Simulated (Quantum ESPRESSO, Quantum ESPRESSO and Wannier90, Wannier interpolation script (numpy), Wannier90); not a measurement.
# FeNi: intrinsic Hall effects

How large a transverse current does the Berry curvature of FeNi drive, and how does it follow the filling?

Main program and level: Quantum ESPRESSO and Wannier90; PBE, plane waves, spinors with spin–orbit coupling; Wannier interpolation.

## 1. Starting point

It takes space group P4/mmm (No. 123, tetragonal). The conventional cell has a = 2.533 Å, b = 2.533 Å, c = 3.582 Å, α = 90.00°, β = 90.00°, γ = 90.00°. Nearest to Fe lie 8 Ni at 2.53 Å and 4 Fe at 2.53 Å. Ni has 8 Fe at 2.53 Å and 4 Ni at 2.53 Å nearest. Farther neighbours are not listed.

The cell is taken from the Crystallography Open Database. 

## 2. Self-consistent run

Without spin–orbit coupling the anomalous Hall conductivity of a collinear magnet vanishes, so the run uses two-component states. It also sets the energy scale for the windows of the Wannier step. With the coupling on, the direction of the moments lowers the symmetry and decides which components may be finite.

Starting order: parallel moments, majority spin along (0.00, 0.00, 1.00).

Input file scf.in:

```
&control
  calculation = 'scf', prefix = 'w', outdir = './tmp', pseudo_dir = './pseudo'
/
&system
  ibrav = 0, nat = 2, ntyp = 2
  ecutwfc = 83
  occupations = 'smearing', smearing = 'fd', degauss = 0.003675
  nbnd = 55
  noncolin = .true., lspinorb = .true.
  starting_magnetization(1) = 0.262, angle1(1) = 0.0000, angle2(1) = 0.0000
  starting_magnetization(2) = 0.067, angle1(2) = 0.0000, angle2(2) = 0.0000
/
&electrons
  conv_thr = 1e-09, mixing_beta = 0.4, mixing_mode = 'plain', electron_maxstep = 100
/
CELL_PARAMETERS angstrom
 2.53300000 0.00000000 0.00000000
 0.00000000 2.53300000 0.00000000
 0.00000000 0.00000000 3.58200000
ATOMIC_SPECIES
 Fe 1.0 Fe.upf
 Ni 1.0 Ni.upf
ATOMIC_POSITIONS crystal
 Fe 0.00000000 0.00000000 0.00000000
 Ni 0.50000000 0.50000000 0.50000000
K_POINTS automatic
 8 8 6 0 0 0
```

Run with:

```bash
> OMP_NUM_THREADS=1 mpirun -n 4 pw.x -nk 4 -in scf.in > scf.out
```

The program printed:

```text
[excerpt: banner, timings and solver notes left out]
Program PWSCF v.7.5 starts
     bravais-lattice index     =            0
     lattice parameter (alat)  =       4.7867  a.u.
     unit-cell volume          =     155.0931 (a.u.)^3
     number of atoms/cell      =            2
     number of atomic types    =            2
     number of electrons       =        34.00
     number of Kohn-Sham states=           55
     kinetic-energy cutoff     =      83.0000  Ry
     charge density cutoff     =     332.0000  Ry
     scf convergence threshold =      1.0E-09
     mixing beta               =       0.4000
     number of iterations used =            8  plain     mixing
     Exchange-correlation= PBE
                           (   1   4   3   4   0   0   0)
     Noncollinear calculation with spin-orbit
     celldm(1)=   4.786676  celldm(2)=   0.000000  celldm(3)=   0.000000
     celldm(4)=   0.000000  celldm(5)=   0.000000  celldm(6)=   0.000000
     crystal axes: (cart. coord. in units of alat)
               a(1) = (   1.000000   0.000000   0.000000 )
               a(2) = (   0.000000   1.000000   0.000000 )
               a(3) = (   0.000000   0.000000   1.414133 )
     reciprocal axes: (cart. coord. in units 2 pi/alat)
               b(1) = (  1.000000  0.000000  0.000000 )
               b(2) = (  0.000000  1.000000  0.000000 )
               b(3) = (  0.000000  0.000000  0.707147 )
     PseudoPot. # 1 for Fe read from file:
     ./pseudo/Fe.upf
     Pseudo is Norm-conserving + core correction, Zval = 16.0
     Generated using ONCVPSP code by D. R. Hamann
     PseudoPot. # 2 for Ni read from file:
     ./pseudo/Ni.upf
     Pseudo is Norm-conserving + core correction, Zval = 18.0
     Generated using ONCVPSP code by D. R. Hamann
     atomic species   valence    mass     pseudopotential
     Fe               16.00     1.00000     Fe( 1.00)
     Ni               18.00     1.00000     Ni( 1.00)
     16 Sym. Ops., with inversion, found
   Cartesian axes
     site n.     atom                  positions (alat units)
         1        Fe     tau(   1) = (   0.0000000   0.0000000   0.0000000  )
         2        Ni     tau(   2) = (   0.5000000   0.5000000   0.7070667  )
     number of k points=    60  Fermi-Dirac smearing, width (Ry)=  0.0037
                       cart. coord. in units 2pi/alat
        k(    1) = (   0.0000000   0.0000000   0.0000000), wk =   0.0026042
        k(    2) = (   0.0000000   0.0000000   0.1178578), wk =   0.0052083
[... cut ...]
    16.7635  16.7908  16.9386  16.9821  17.2918  17.6890  18.3871  18.3933
    18.4641  18.5496  19.7917  20.5343  21.3375  21.3455  21.8420  21.8468
    26.9067  27.3120  27.9493  28.1500  30.6334  30.6848  30.7138  30.7650
    31.0250  31.0474  31.7699  32.4889  38.9652  38.9688  39.3846
          k =-0.5000-0.5000 0.2357 (  1992 PWs)   bands (ev):
   -85.6194 -84.7885 -70.4190 -67.3998 -47.3069 -47.0276 -45.3464 -44.9536
   -44.6558 -44.4581 -37.2629 -36.8810 -36.1094 -33.8514 -33.3082 -33.0153
    13.2758  14.0141  14.0491  14.0519  14.6166  15.1850  15.2962  15.3409
    15.7099  15.7411  16.4822  16.6338  17.2086  17.2126  17.2987  17.6929
    17.8804  18.4643  19.5408  20.5347  23.2681  23.2763  23.8922  23.8939
    27.2170  27.4620  28.0097  28.0337  28.1068  28.1214  28.6093  28.6107
    29.1254  29.4872  30.2839  31.2067  42.5922  42.5957  42.8607
          k =-0.5000-0.5000-0.3536 (  1984 PWs)   bands (ev):
   -85.6193 -84.7884 -70.4190 -67.3997 -47.3066 -47.0275 -45.3460 -44.9534
   -44.6557 -44.4578 -37.2631 -36.8817 -36.1096 -33.8516 -33.3092 -33.0154
    13.5037  14.3814  14.4569  14.4886  14.8112  15.0137  15.0833  15.5964
    15.6612  15.6945  16.1363  16.4270  16.6175  16.6197  17.2877  17.3532
    17.6920  18.4662  19.3905  20.5353  25.4975  25.5475  25.6133  25.6524
    26.0274  26.1254  26.2218  26.3171  27.5934  27.7483  27.9782  28.0825
    28.0976  28.9416  29.6187  30.7137  46.6273  46.6322  46.7634
     the Fermi energy is    18.0052 ev
!    total energy              =    -586.19191205 Ry
     estimated scf accuracy    <          1.6E-10 Ry
     smearing contrib. (-TS)   =      -0.00079748 Ry
     internal energy E=F+TS    =    -586.19111457 Ry
     The total energy is F=E-TS. E is the sum of the following terms:
     one-electron contribution =    -273.73879573 Ry
     hartree contribution      =     158.11021178 Ry
     xc contribution           =     -78.41299912 Ry
     ewald contribution        =    -392.14953150 Ry
     total magnetization       =    -0.00    -0.00     3.40 Bohr mag/cell
     absolute magnetization    =     3.71 Bohr mag/cell
     convergence has been achieved in  13 iterations
     XML data file, charge density, pseudopotentials, collected wavefunctions
     Called by init_run:
     Called by electrons:
     Called by c_bands:
     Called by *egterg:
     Called by h_psi:
                                        0.00s GPU  (     650 calls)
     General routines
     Parallel routines
=------------------------------------------------------------------------------=
   JOB DONE.
=------------------------------------------------------------------------------=
=------------------------------------------------------------------------------=
   JOB DONE.
=------------------------------------------------------------------------------=
```

Run time: 65 s. Hardware: 4 MPI ranks of Intel Xeon Platinum 8259CL at 2.50GHz (Skylake/Cascade Lake), shared host.

Read from the output:

| Quantity | Value |
| --- | --- |
| Fermi energy | 18.01 eV |
| magnetization | 0, 0, 3.4 μB |
| absolute magnetization | 3.71 μB |

Spin moment in the sphere by atom:

```csv
atom,x (μB),y (μB),z (μB),size
Fe1,0.00,0.00,2.78,2.78
Ni2,0.00,0.00,0.71,0.71
```

The run ends ferromagnetic, in the typed pattern.

## 3. States along a path

A path that lies mostly off the mesh serves as the test of the interpolation.

Input file bands.in:

```
&control
  calculation = 'bands', prefix = 'w', outdir = './tmp', pseudo_dir = './pseudo', verbosity = 'low'
/
&system
  ibrav = 0, nat = 2, ntyp = 2
  ecutwfc = 83
  occupations = 'smearing', smearing = 'fd', degauss = 0.003675
  nbnd = 55
  noncolin = .true., lspinorb = .true.
  starting_magnetization(1) = 0.262, angle1(1) = 0.0000, angle2(1) = 0.0000
  starting_magnetization(2) = 0.067, angle1(2) = 0.0000, angle2(2) = 0.0000
/
&electrons
  conv_thr = 1e-09, mixing_beta = 0.4, mixing_mode = 'plain', electron_maxstep = 100, diago_full_acc = .true.
/
CELL_PARAMETERS angstrom
 2.53300000 0.00000000 0.00000000
 0.00000000 2.53300000 0.00000000
 0.00000000 0.00000000 3.58200000
ATOMIC_SPECIES
 Fe 1.0 Fe.upf
 Ni 1.0 Ni.upf
ATOMIC_POSITIONS crystal
 Fe 0.00000000 0.00000000 0.00000000
 Ni 0.50000000 0.50000000 0.50000000
K_POINTS crystal_b
6
 0.00000000 0.00000000 0.00000000 10
 0.00000000 0.50000000 0.00000000 10
 0.50000000 0.50000000 0.00000000 10
 0.00000000 0.00000000 0.00000000 10
 0.00000000 0.00000000 0.50000000 10
 0.00000000 0.50000000 0.50000000 10
```

Run with:

```bash
> OMP_NUM_THREADS=1 mpirun -n 4 pw.x -nk 4 -in bands.in > bands.out
```

The program printed:

```text
[excerpt: banner, timings and solver notes left out]
[banner, memory and clock lines left out]
     bravais-lattice index     =            0
     lattice parameter (alat)  =       4.7867  a.u.
     unit-cell volume          =     155.0931 (a.u.)^3
     number of atoms/cell      =            2
     number of atomic types    =            2
     number of electrons       =        34.00
     number of Kohn-Sham states=           55
     kinetic-energy cutoff     =      83.0000  Ry
     charge density cutoff     =     332.0000  Ry
     Exchange-correlation= PBE
[...]
-85.6278 -84.7972 -70.4416 -67.4244 -47.2782 -47.0148 -45.3031 -44.9379
   -44.6544 -44.4096 -37.1908 -36.8942 -36.0077 -33.7782 -33.3262 -32.8952
    12.8001  13.2069  13.9338  14.0215  15.0953  15.2128  15.3762  15.4635
    16.5010  16.6167  16.8703  17.1422  17.2400  17.2781  17.3153  17.6105
    17.6105  17.6731  17.7245  17.7435  18.6675  19.6284  19.7929  19.9886
    23.4366  23.9448  24.6772  25.1478  38.5793  38.7448  38.8386  38.9858
    41.1131  41.1519  41.3812  41.5899  42.2225  42.3662  42.7092
     XML data file, pseudopotentials, collected wavefunctions
                                        0.00s GPU  (     493 calls)
                                        0.00s GPU  (     493 calls)
```

It took 27 s on 4 MPI ranks; 1.8 min of CPU time.

## 4. States on the Wannier mesh

This interface needs every point of a uniform mesh, without symmetry, and many empty states for the outer window.

Input file nscf.in:

```
&control
  calculation = 'nscf', prefix = 'w', outdir = './tmp', pseudo_dir = './pseudo', verbosity = 'low'
/
&system
  ibrav = 0, nat = 2, ntyp = 2
  ecutwfc = 83
  occupations = 'smearing', smearing = 'fd', degauss = 0.003675
  nbnd = 90
  noncolin = .true., lspinorb = .true.
  starting_magnetization(1) = 0.262, angle1(1) = 0.0000, angle2(1) = 0.0000
  starting_magnetization(2) = 0.067, angle1(2) = 0.0000, angle2(2) = 0.0000
  nosym = .true., noinv = .true.
/
&electrons
  conv_thr = 1e-09, mixing_beta = 0.4, mixing_mode = 'plain', electron_maxstep = 100, diago_full_acc = .true.
/
CELL_PARAMETERS angstrom
 2.53300000 0.00000000 0.00000000
 0.00000000 2.53300000 0.00000000
 0.00000000 0.00000000 3.58200000
ATOMIC_SPECIES
 Fe 1.0 Fe.upf
 Ni 1.0 Ni.upf
ATOMIC_POSITIONS crystal
 Fe 0.00000000 0.00000000 0.00000000
 Ni 0.50000000 0.50000000 0.50000000
K_POINTS crystal
100
 0.0000000000 0.0000000000 0.0000000000 0.01000000
 0.0000000000 0.0000000000 0.2500000000 0.01000000
 0.0000000000 0.0000000000 0.5000000000 0.01000000
 ... (the rest of the uniform mesh)
```

Run with:

```bash
> OMP_NUM_THREADS=1 mpirun -n 4 pw.x -nk 4 -in nscf.in > nscf.out
```

The program printed:

```text
[excerpt: banner, timings and solver notes left out]
[banner, memory and clock lines left out]
     bravais-lattice index     =            0
     lattice parameter (alat)  =       4.7867  a.u.
     unit-cell volume          =     155.0931 (a.u.)^3
     number of atoms/cell      =            2
     number of atomic types    =            2
     number of electrons       =        34.00
     number of Kohn-Sham states=           90
     kinetic-energy cutoff     =      83.0000  Ry
     charge density cutoff     =     332.0000  Ry
[...]
new r_m :   0.4125 (alat units)  1.9744 (a.u.) for type    2
     The potential is recalculated from file :
     ./tmp/w.save/charge-density
     Starting wfcs are   40 randomized atomic wfcs +   50 random wfcs
     Band Structure Calculation
     End of band structure calculation
     Number of k-points >= 100: set verbosity='high' to print the bands.
     the Fermi energy is    18.0842 ev
     (compare with:    18.0052 eV, computed in scf)
     XML data file, pseudopotentials, collected wavefunctions
                                        0.00s GPU  (     912 calls)
                                        0.00s GPU  (     912 calls)
```

The job ended after 1.7 min (4 MPI ranks).

## 5. The interface to Wannier90

Overlaps between neighbouring points give spreads and the position operator; the spin matrices serve the spin current.

Input file pw2wan.in:

```
&inputpp
  outdir = './tmp', prefix = 'w', seedname = 'w'
  write_mmn = .true., write_amn = .true., write_spn = .true., spn_formatted = .true.
/
```

Run with:

```bash
> OMP_NUM_THREADS=1 mpirun -n 4 pw2wannier90.x -in pw2wan.in > pw2wannier90.out
```

The program printed:

```text
[excerpt: banner, timings and solver notes left out]
[banner, memory and clock lines left out]
     Reading nscf_save data
     ./tmp/w.save/
     IMPORTANT: XC functional enforced from input :
     Exchange-correlation= PBE
                           (   1   4   3   4   0   0   0)
     Any further DFT definition will be discarded
     Please, verify this is what you really want
     Reading collected, re-writing distributed wavefunctions
      Spin CASE ( non-collinear )
  Wannier mode is: standalone
  -----------------
  *** Reading nnkp
  -----------------
[...]
0.000000    0.000000    0.000000  1  1  1    1.000000
[... cut ...]
  *** Compute  A projections
  Number of local k points =      100
  AMN calculated
  ---------------
  *** Compute  M
  ---------------
  Number of local k points =      100
  MMN calculated
  ------------------
  *** Compute  Spin
  ------------------
  Number of local k points =      100
  SPIN calculated
  *** Orbital terms are not computed
  *** SHC terms are not computed
  ----------------
  *** Write bands
  ----------------
  *** Plot info is not printed
  *** Parity info is not printed
  ------------
  *** Stop pp
  ------------
     Internal routines:
     Internal routines:
```

Run time: 33 s. Hardware: 4 MPI ranks; 2.2 min of CPU time.

## 6. Wannier90

The subspace is chosen for smoothness across the zone with the frozen states kept; with no localisation steps the functions are the projections of the trial orbitals on that subspace.

Input file w.win:

```
num_wann = 36
num_bands = 74
exclude_bands = 1-16
dis_win_max = 69.99
dis_froz_max = 21.01
dis_num_iter = 100
dis_conv_tol = 1e-7
dis_mix_ratio = 0.8
num_iter = 0
conv_tol = 1e-6
conv_window = 4
num_print_cycles = 50
guiding_centres = true
spinors = true
spn_formatted = true
write_u_matrices = true
begin projections
f=0.000000,0.000000,0.000000:s;p;d
f=0.500000,0.500000,0.500000:s;p;d
end projections
begin unit_cell_cart
ang
 2.53300000 0.00000000 0.00000000
 0.00000000 2.53300000 0.00000000
 0.00000000 0.00000000 3.58200000
end unit_cell_cart
begin atoms_frac
Fe 0.00000000 0.00000000 0.00000000
Ni 0.50000000 0.50000000 0.50000000
end atoms_frac
mp_grid = 5 5 4
begin kpoints
 0.0000000000 0.0000000000 0.0000000000
 0.0000000000 0.0000000000 0.2500000000
 0.0000000000 0.0000000000 0.5000000000
 ... (the rest of the uniform mesh)
end kpoints
```

Run with:

```bash
> OMP_NUM_THREADS=1 mpirun -n 4 wannier90.x w > wannier90.out
```

The program printed:

```text
[excerpt: banners, tables of k-points and intermediate centres left out]
                                    SYSTEM
                                    ------
                              Lattice Vectors (Ang)
                    a_1     2.533000   0.000000   0.000000
                    a_2     0.000000   2.533000   0.000000
                    a_3     0.000000   0.000000   3.582000
                   Unit Cell Volume:      22.98243  (Ang^3)
                        Reciprocal-Space Vectors (Ang^-1)
                    b_1     2.480531   0.000000   0.000000
                    b_2     0.000000   2.480531   0.000000
                    b_3     0.000000   0.000000   1.754100
 *----------------------------------------------------------------------------*
 |   Site       Fractional Coordinate          Cartesian Coordinate (Ang)     |
 +----------------------------------------------------------------------------+
 | fe   1   0.00000   0.00000   0.00000   |    0.00000   0.00000   0.00000    |
 | ni   1   0.50000   0.50000   0.50000   |    1.26650   1.26650   1.79100    |
 *----------------------------------------------------------------------------*
                                ------------
                                K-POINT GRID
                                ------------
             Grid size =  5 x  5 x  4      Total points =  100
 *---------------------------------- MAIN ------------------------------------*
 |  Number of Wannier Functions               :                36             |
 |  Number of Objective Wannier Functions     :                36             |
 |  Number of input Bloch states              :                74             |
[... cut ...]
  WF centre and spread    4  ( -0.000000,  0.000000, -0.000000 )     1.57054461
  WF centre and spread    5  (  0.000000, -0.000000,  0.000000 )     1.51612154
  WF centre and spread    6  (  0.000000,  0.000000,  0.000000 )     1.54601273
  WF centre and spread    7  ( -0.000000,  0.000000, -0.000000 )     1.51612154
  WF centre and spread    8  ( -0.000000,  0.000000,  0.000000 )     1.54601273
  WF centre and spread    9  (  0.000000, -0.000000,  0.000000 )     0.51517668
  WF centre and spread   10  ( -0.000000,  0.000000, -0.000000 )     0.58768376
  WF centre and spread   11  ( -0.000000,  0.000000,  0.000000 )     0.51187009
  WF centre and spread   12  ( -0.000000,  0.000000,  0.000000 )     0.56279165
  WF centre and spread   13  (  0.000000,  0.000000, -0.000000 )     0.51187009
  WF centre and spread   14  (  0.000000,  0.000000,  0.000000 )     0.56279165
  WF centre and spread   15  (  0.000000,  0.000000,  0.000000 )     0.51413419
  WF centre and spread   16  (  0.000000,  0.000000,  0.000000 )     0.55579934
  WF centre and spread   17  ( -0.000000, -0.000000,  0.000000 )     0.51339932
  WF centre and spread   18  ( -0.000000,  0.000000,  0.000000 )     0.58251737
  WF centre and spread   19  (  1.266500,  1.266500,  1.791000 )     1.51424075
  WF centre and spread   20  (  1.266500,  1.266500,  1.791000 )     1.47721460
  WF centre and spread   21  (  1.266500,  1.266500,  1.791000 )     1.45914841
  WF centre and spread   22  (  1.266500,  1.266500,  1.791000 )     1.43153960
  WF centre and spread   23  (  1.266500,  1.266500,  1.791000 )     1.42948309
  WF centre and spread   24  (  1.266500,  1.266500,  1.791000 )     1.41524387
  WF centre and spread   25  (  1.266500,  1.266500,  1.791000 )     1.42948309
  WF centre and spread   26  (  1.266500,  1.266500,  1.791000 )     1.41524387
  WF centre and spread   27  (  1.266500,  1.266500,  1.791000 )     0.47599320
  WF centre and spread   28  (  1.266500,  1.266500,  1.791000 )     0.48875462
  WF centre and spread   29  (  1.266500,  1.266500,  1.791000 )     0.48075513
  WF centre and spread   30  (  1.266500,  1.266500,  1.791000 )     0.49148861
  WF centre and spread   31  (  1.266500,  1.266500,  1.791000 )     0.48075513
  WF centre and spread   32  (  1.266500,  1.266500,  1.791000 )     0.49148861
  WF centre and spread   33  (  1.266500,  1.266500,  1.791000 )     0.47018049
  WF centre and spread   34  (  1.266500,  1.266500,  1.791000 )     0.48238743
  WF centre and spread   35  (  1.266500,  1.266500,  1.791000 )     0.48059581
  WF centre and spread   36  (  1.266500,  1.266500,  1.791000 )     0.49247763
  Sum of centres and spreads ( 22.797000, 22.797000, 32.238000 )    34.30343101
         Spreads (Ang^2)       Omega I      =    18.638029863
        ================       Omega D      =     0.000011790
                               Omega OD     =    15.665389355
    Final Spread (Ang^2)       Omega Total  =    34.303431008
 Writing checkpoint file w.chk... done
 *---------------------------------------------------------------------------*
 |                               PLOTTING                                    |
 *---------------------------------------------------------------------------*
 *===========================================================================*
 *===========================================================================*
 All done: wannier90 exiting
```

Hardware: 4 MPI ranks.

Numbers from this step:

```yaml
gauge_invariant_spread: 18.64 Å²
diagonal_spread: 1.18e-5 Å²
off_diagonal_spread: 15.67 Å²
total_spread: 34.30 Å²
```

(Continued in part 2 of 3.)

[Logs and program files are shortened in this print: banners, set-up blocks, solver, clock and traceback lines can be left out without a mark of their own.]

[Logs are printed without paths, hosts, clocks, repeated set-up lines and the standing remarks that a program may print on its own settings, such as how far it seeks lower states.]

[Hosts, paths, dates, database ids (printed as entryN), source tags and the programs' standing remarks are cut or masked in the printed files.]

[Where a cell is said to come from a database of computed structures, the database is the Materials Project.]

[Lattice constants of own cells that a recipe calls measured were typed without a cited source.]
